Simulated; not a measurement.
# O_N in AlN (P6_3mc), charge −1, part 2 of 2

How does the lattice of AlN (P6_3mc) respond to O_N at charge −1, and which states lie at the filling edge? The model is a cell of 72 host atoms with 1 N taken out and 1 O put in.

Plane-wave PAW DFT, PBE; relaxation and single points of a defect supercell at fixed charge in a uniform background.

So far: Starting point; Relaxation, PBE.

### 3. Single point on the relaxed structure

Level of this step: plane-wave PAW DFT, PBE; single point of a charged defect supercell on the structure relaxed with PBE; PAW set soft_1.

Defect states can disperse in a cell of this size, so the energy is taken again at a 2×2×2 shifted mesh, on the relaxed structure. This run also reports how far each state near the gap is spread.

The sampling is now a 2×2×2 shifted mesh.

qm1.point/input.yaml reads:

```yaml
crystal:
  checkpoint: "../qm1.relax_smeared.run"
  host: checkpoint
total_charge: -1
basis:
  ecutwfc: 420
  xc_grid: 2
hamiltonian:
  xc: pbe
  pseudopotentials: { kind: paw, paw: { folder: soft_1 } }
kpoints:
  mp_grid: { grid: [2, 2, 2], shift: [0.5, 0.5, 0.5] }
scf:
  occupations: { method: fermi_dirac, width: 0.01 }
  max_iter: 60
output:
  forces: true
  eigenvalues: true
  charged_corrections:
    epsilon: [4.49, 4.49, 4.72]
    static_epsilon: [8.15, 8.15, 9.65]
    defect_position: [0.555556, 0.444444, 0.440382]
  eigenstates: { localisation: true }
  populations: true
  band_densities: [{ bands: [v1, v1] }, { bands: [c1, c1] }]
  write_density: true
  write_potential: true
  volumetric_format: npy
checkpoint:
  read: "../qm1.relax_smeared.run"
  write: "../qm1.point.run"
  compress: false
  write_wavefunctions: false
  write_every: 100000
```

Launch:

```sh
$ dft run input.yaml --threads 4 --pin off --max-ram 7536MiB --backend cpu --events-out ev --progress --plain --runs-dir out
```

Numbers of over 12 decimals in the logs are rounded to 6 here.

The log of the run:

```text
[...]
Warning: at least one further symmetry operation maps every atom of the structure, as the run holds it, onto an atom to within 2.05e-5 (fractional), and is not used: no operation is sought that the atoms, as the run holds them, miss by more than 2.00e-5, [...]
crystal.checkpoint: the structure is that of <dir>, a `relax` run, at its step 5: its result, under pbe at a charge of -1 e; 72 atoms read, 0 with a starting moment; crystal.structure_sha256 for this input is
[...]
Crystal: 72 atoms, lattice volume = 766.132 Å³
Basis set: ecut = 420 eV, 14913 PW (Γ), exchange–correlation on 128×128×144 points (8 copies of the dense FFT grid, shifted against one another)
Bands: 217, of which v1, the nominal top of the filled ones, is band 145 counted from 1 (144 counted from 0)
Symmetry: 1 space group operations
[...]
k-points: 4 of 8 (time reversal used)
[...]
Stability of the state it starts from, as read at its close in the unpolarized treatment: not read negative (Ritz values of 1 − χ₀K, real part plus size of imaginary part, from 1.0 to 1.5, by its mixing steps under no symmetry)
[...]
iter 1 solved again at ethr=1.37e-4 eV; its pass at ethr=3.10e-3 eV (dr2=3.99e-1 eV) is discarded
[...]
SCF iter   8: F=-33442.400210 eV  HF=-33442.400210 eV  |F-HF|=1.58e-8  |Δ(HF+E_count)|=   1.89e-7  Δρ=3.30e-6  dr2=6.70e-8  ethr=3.45e-11  ⟨swp⟩=15.2  Hψ=6846  notcnv=0
SCF 1 converged in 8 iterations: F = -33442.400210 eV  dr2 = 6.70e-8
[...]
SCF converged after 8 iterations
Free energy (F): -33442.400210 eV
[...]
Internal energy: -33442.399614 eV  (E = F + TS)
E sigma→0 (E₀):  -33442.399912 eV
Entropy (-TS):   -0.000595 eV (-0.008 meV/atom)
Fermi energy:    11.870238 eV
[...]
--- Forces (eV/Å), atoms counted from 1 ---
  atom   1  Al     0.08514718     0.07131156     0.10604465
  atom   2  Al     0.08811517     0.12260799     0.04510656
  [... 23 atoms left out ...]
  atom  26  Al     0.10408395     0.49645510     0.08957292
  [... 1 atom left out ...]
  atom  28  N     -0.03021158    -0.18668883    -0.33618840
  [... 3 atoms left out ...]
  atom  32  N     -0.03396901    -0.29272866     0.28818449
  atom  33  Al     0.02259992    -0.01286712     0.44362893
  atom  34  Al     0.39888234    -0.22938635     0.04027412
  atom  35  O     -0.03734415     0.02200966    -0.29055219
  [... 4 atoms left out ...]
  atom  40  N     -0.23465539     0.13373112     0.26299587
  [... 17 atoms left out ...]
  atom  58  Al    -0.37741637    -0.33987518     0.08999283
  [... 1 atom left out ...]
  atom  60  N      0.14787512     0.11984902    -0.33526435
  [... 3 atoms left out ...]
  atom  64  N      0.23612450     0.17550652     0.28789032
  [... 8 atoms left out ...]
  max |Σ_I F_I| component: 7.50e-5 eV/Å
[...]
F Makov-Payne    = n/a  (the rows are of the electrons' constant alone; dft place-levels tells what screens the charge)
[...]
--- Band table (eV) ---
[...]
[... further k-points left out ...]
--- Löwdin populations: 72 sites ---
  site symbol       q [e]
     0     Al      1.9440
     1     Al      1.9487
  [... 23 atoms left out ...]
    25     Al      1.9684
  [... 1 atom left out ...]
    27      N      6.0217
  [... 3 atoms left out ...]
    31      N      6.0172
    32     Al      1.9495
    33     Al      1.9639
    34      O      6.7911
  [... 4 atoms left out ...]
    39      N      6.0206
  [... 17 atoms left out ...]
    57     Al      1.9685
  [... 1 atom left out ...]
    59      N      6.0217
  [... 3 atoms left out ...]
    63      N      6.0172
  [... 8 atoms left out ...]
  spilling = 0.007837 (of n_electrons = 290.000000)
--- Band densities, each state counted as filled ---
  window                                       electrons  max residual (eV)  cut levels
  bands: [v1, v1]                               2.000000             3.5e-9           0
  bands: [c1, c1]                               2.000000             3.6e-5           0
```

Elapsed: 49 s, on 4 threads of Arm Neoverse V2, shared host; peak memory 3.1 GiB; 3.1 min of CPU time.

Under PBE at a 2×2×2 shifted mesh the largest force component on this structure is 0.50 eV/Å, so it isn't at rest in these settings.

From eigenstates.tsv, first k-point; energies on the run's zero. The participation number counts the atoms that a state is spread over, of 72; bands count from 0.

| spin | band | energy (eV) | occupation | participation | largest share on | share |
| --- | --- | --- | --- | --- | --- | --- |
| both | 139 | 6.355 | 2.00 | 42.8 | N40 | 0.04 |
| both | 140 | 6.532 | 2.00 | 43.8 | N23 | 0.04 |
| both | 141 | 6.539 | 2.00 | 38.1 | N39 | 0.06 |
| both | 142 | 6.598 | 2.00 | 36.3 | N48 | 0.04 |
| both | 143 | 6.698 | 2.00 | 43.5 | N24 | 0.03 |
| both | 144 | 11.817 | 1.99 | 36.3 | O35 | 0.09 |
| both | 145 | 12.101 | 0.00 | 69.2 | Al18 | 0.02 |
| both | 146 | 12.105 | 0.00 | 65.6 | N39 | 0.02 |
| both | 147 | 12.335 | 0.00 | 65.4 | Al34 | 0.03 |
| both | 148 | 12.435 | 0.00 | 64.8 | Al50 | 0.03 |
| both | 149 | 12.464 | 0.00 | 68.3 | Al34 | 0.02 |

Under PBE at the first k-point of a 2×2×2 shifted mesh, the highest filled state is spread over 36 of 72 atoms, and the lowest empty one, 0.28 eV above it, is spread over 69 of 72 atoms.

Valence electrons by atom (Löwdin), nearest atoms first, with the excess over far atoms of the same element, which can also hold differences between inequivalent host sites (the log counts sites from 0):

| atom | distance from the centre (Å) | electrons | excess |
| --- | --- | --- | --- |
| O35 | 0.03 | 6.791 | - |
| Al58 | 1.94 | 1.968 | 0.019 |
| Al26 | 1.94 | 1.968 | 0.019 |
| Al34 | 1.95 | 1.964 | 0.014 |
| Al33 | 2.01 | 1.949 | 0.000 |
| N64 | 3.08 | 6.017 | -0.003 |
| N32 | 3.09 | 6.017 | -0.003 |
| N40 | 3.09 | 6.021 | 0.001 |

Smooth density of the highest filled band in the ac plane at fractional y = 0.444, through the centre, with atoms of Al and N and O within 0.45 Å of it.

Values in units of 1e-2 Å⁻³, 13 rows by 16 columns, each cell a mean:
```
0.0 0.1 0.2 1.4 1.1 0.1 0.1 0.1 0.6 0.7 0.1 0.1 0.1 0.9 1.5 0.3
0.1 0.1 0.1 0.5 0.3 0.1 0.1 0.0 0.2 0.2 0.0 0.1 0.1 0.2 0.6 0.1
0.1 0.1 0.1 0.1 0.1 0.2 0.1 0.0 0.0 0.0 0.1 0.1 0.1 0.1 0.1 0.1
0.0 0.0 0.0 0.1 0.1 0.1 0.1 0.0 0.1 0.1 0.1 0.1 0.1 0.1 0.1 0.1
0.1 0.1 0.1 0.1 0.1 0.1 0.1 0.4 1.1 1.2 0.5 0.2 0.1 0.1 0.1 0.1
0.5 0.5 0.2 0.1 0.1 0.5 1.4 1.7 1.3 1.3 1.8 1.6 0.7 0.1 0.1 0.2
0.7 0.7 0.4 1.3 1.1 0.6 1.8 1.0 4.0 4.8 1.0 2.0 0.8 0.9 1.4 0.5
0.6 0.6 0.5 1.9 1.9 0.4 1.3 0.6 5.7 6.9 0.6 1.3 0.5 1.7 2.2 0.7
0.4 0.4 0.2 0.1 0.1 0.4 1.0 1.3 1.0 1.0 1.3 1.1 0.5 0.1 0.1 0.2
0.1 0.1 0.1 0.0 0.1 0.1 0.2 0.6 0.6 0.6 0.7 0.3 0.2 0.1 0.0 0.1
0.0 0.0 0.0 0.1 0.1 0.0 0.1 0.0 0.1 0.1 0.1 0.1 0.0 0.1 0.1 0.1
0.1 0.1 0.1 0.1 0.2 0.1 0.1 0.0 0.0 0.1 0.1 0.1 0.1 0.1 0.1 0.1
0.1 0.1 0.1 0.2 0.1 0.1 0.1 0.1 0.1 0.1 0.0 0.1 0.1 0.1 0.2 0.1
```
Columns run along a (9.4 Å), rows up along c (10.0 Å). Atoms in or near the plane, at fractional coordinates: Al at (0.22, 0.25), N at (0.22, 0.44), Al at (0.22, 0.75), N at (0.22, 0.94), Al at (0.56, 0.24), O at (0.56, 0.44), Al at (0.56, 0.75), N at (0.56, 0.94), Al at (0.89, 0.25), N at (0.89, 0.44), Al at (0.89, 0.75), N at (0.89, 0.94).

Smooth density of the lowest empty band in the ac plane at fractional y = 0.444, through the centre, with atoms of Al and N and O within 0.45 Å of it.

Ten steps, logarithmic in the rise over the least value, from '_' (0.02 × 1e-2 Å⁻³) to '@' (2.33 × 1e-2 Å⁻³), each cell a mean:
```
--====--++##%%**--==++==++##%%##++--====--==**##**--
::------++##%%**--::--::++%%%%##++------::--**##**--
========----====--======--++++============----==----
++++++++==::::==++++****++==::::==++++++++==--..--++
********++----++**********++----++++====++++--::==**
++++++++==::::++**********==::::====----====::..--++
==--------------==========::..::----....::::::::::==
::....::==****++--..__::::--======::____::==++++++==
==----==++******++======++++++++==--::::==++****++++
++++++++++++****************++++++======++++++++++++
******++==----==++######**++======++++++++==----==++
++****++======--++**####++====----==++++==--========
======++##%%%%**==++**++==%%@@%%==--====--==##%%##++
::--==++##%%%%**----==--==%%@@%%==--====--==**%%##++
--======++++------======--++**==--========::--====--
++++======--::==++++++++++==----==++++++++==--::--==
++++++++++----++**********++====++++++++++++==--==++
++======--::::==++++++++++==..::====--==++++--::--++
--::::::::::::--==--------::..::----::..----::::--==
::__..::==++++++--..__::--==++++==--..__::====++====
==----==++****++++======++++**++++--..::==++++++++++
++++++++++++++++**********++++++++======++++++++++++
******++==----==**####**++==----==++++**++==--::==++
++**++==--------++**##**==--====--==++++++--::----==
```
Columns run along a (9.4 Å), rows up along c (10.0 Å). Atoms in or near the plane, at fractional coordinates: Al at (0.22, 0.25), N at (0.22, 0.44), Al at (0.22, 0.75), N at (0.22, 0.94), Al at (0.56, 0.24), O at (0.56, 0.44), Al at (0.56, 0.75), N at (0.56, 0.94), Al at (0.89, 0.25), N at (0.89, 0.44), Al at (0.89, 0.75), N at (0.89, 0.94).

Electrostatic potential energy in the ac plane at fractional y = 0.444, through the centre, with atoms of Al and N and O within 0.45 Å of it. With pseudopotentials it is smooth inside the atoms' cores, unlike the true potential.

Ten even steps from '0' (-33 eV) to '9' (11 eV), each cell a mean:
```
87785004877883006877861027
98984003898982006988960017
99997337999996348999985359
99998778999997778999987779
99986776799976766899866767
89976997699867996799869986
89976986799867986899868976
99986666899986667999976668
99999889999999889999998889
99999999999999999999999999
88899999988899999988899999
76788778877788779877897689
87785004887883016877861028
98984003898972005999960017
99997337999996248999985369
99998778999998779999987789
99986666799976666899866767
89976997699867996799869986
89976996799867986899868976
99986666899976667899976668
99999889999998789999998889
99999999999999999999999999
88899999988899999988899999
76789778876788679877897789
```
Columns run along a (9.4 Å; values clipped at the 3rd and 97th percentile), rows up along c (10.0 Å). Atoms in or near the plane, at fractional coordinates: Al at (0.22, 0.25), N at (0.22, 0.44), Al at (0.22, 0.75), N at (0.22, 0.94), Al at (0.56, 0.24), O at (0.56, 0.44), Al at (0.56, 0.75), N at (0.56, 0.94), Al at (0.89, 0.25), N at (0.89, 0.44), Al at (0.89, 0.75), N at (0.89, 0.94).

From the caveats of place-levels on the PBE run of this state at a 2×2×2 shifted mesh, each cut to its opening words:

- charge −1: it parts from the run at its places by a charge that spreads by about 2.4 Å along one vector (1.4 Å or more is wide), by its potential at epsilon [4.49, 4.49, [...]
- charge −1: the host's ions (past the first shell or, of a walk that freed a part, those that it held) aren't shown at rest: they stand up to 0.015 Å off their sites, 0.25 [...]

### 4. What came out

| Item | Value |
| --- | --- |
| charge | −1 |
| total moment | none, the run has no spin polarisation |
| energy gained in the first finished relaxation of this state as set up | 1.72 eV, from the randomly displaced start |
| largest displacement from the ideal sites | 0.09 Å |
| neighbours of O35 | Al 1.96, Al 1.96, Al 1.96, Al 1.98, N 3.07, N 3.07, N 3.07, N 3.11, N 3.11, N 3.11, N 3.12, N 3.12, N 3.12, N 3.12 Å |
| move of O35 off its site | 0.03 Å |
| highest filled state at the first k-point | spread over 36 of 72 atoms |
| lowest empty state at the first k-point | 0.28 eV above it, spread over 69 of 72 atoms |

What this shows: At charge −1 the cell relaxes by 1.72 eV from its start (a figure that depends in part on that start) in its first finished relaxation; after the last one (PBE) atoms stand up to 0.09 Å from the ideal sites; at the first k-point the highest filled state is spread over 36 of 72 atoms and the lowest empty one lies 0.28 eV above it. place-levels (PBE) holds charge −1 at 0 μB. The energy fell by 1.724 eV from the randomly displaced start; against the sites as typed, Al33 ends farthest off, by 0.09 Å, once the mean shift is taken out. Against a neutral run at the same places, place-levels reads the difference in charge as wide (2.43 Å where it is widest against the cell, wide from 1.41 Å); the carrier so read can be that of either run. What this leaves open: PBE makes the gap too small and tends to spread out bound carriers; force components of up to 0.50 eV/Å remain in a run at the final settings.

[Logs are printed without paths, hosts, clocks, repeated set-up lines and the standing remarks that a program may print on its own settings, such as how far it seeks lower states.]

[Hosts, paths, dates, database ids (printed as entryN), source tags and the programs' standing remarks are cut or masked in the printed files.]

[A defect's name tells the site on which it was built; relaxed atoms can leave that site.]

[For some hosts the program warned that the k-mesh of the response run may be too coarse for force constants and the static dielectric constant; such warnings are not shown here.]
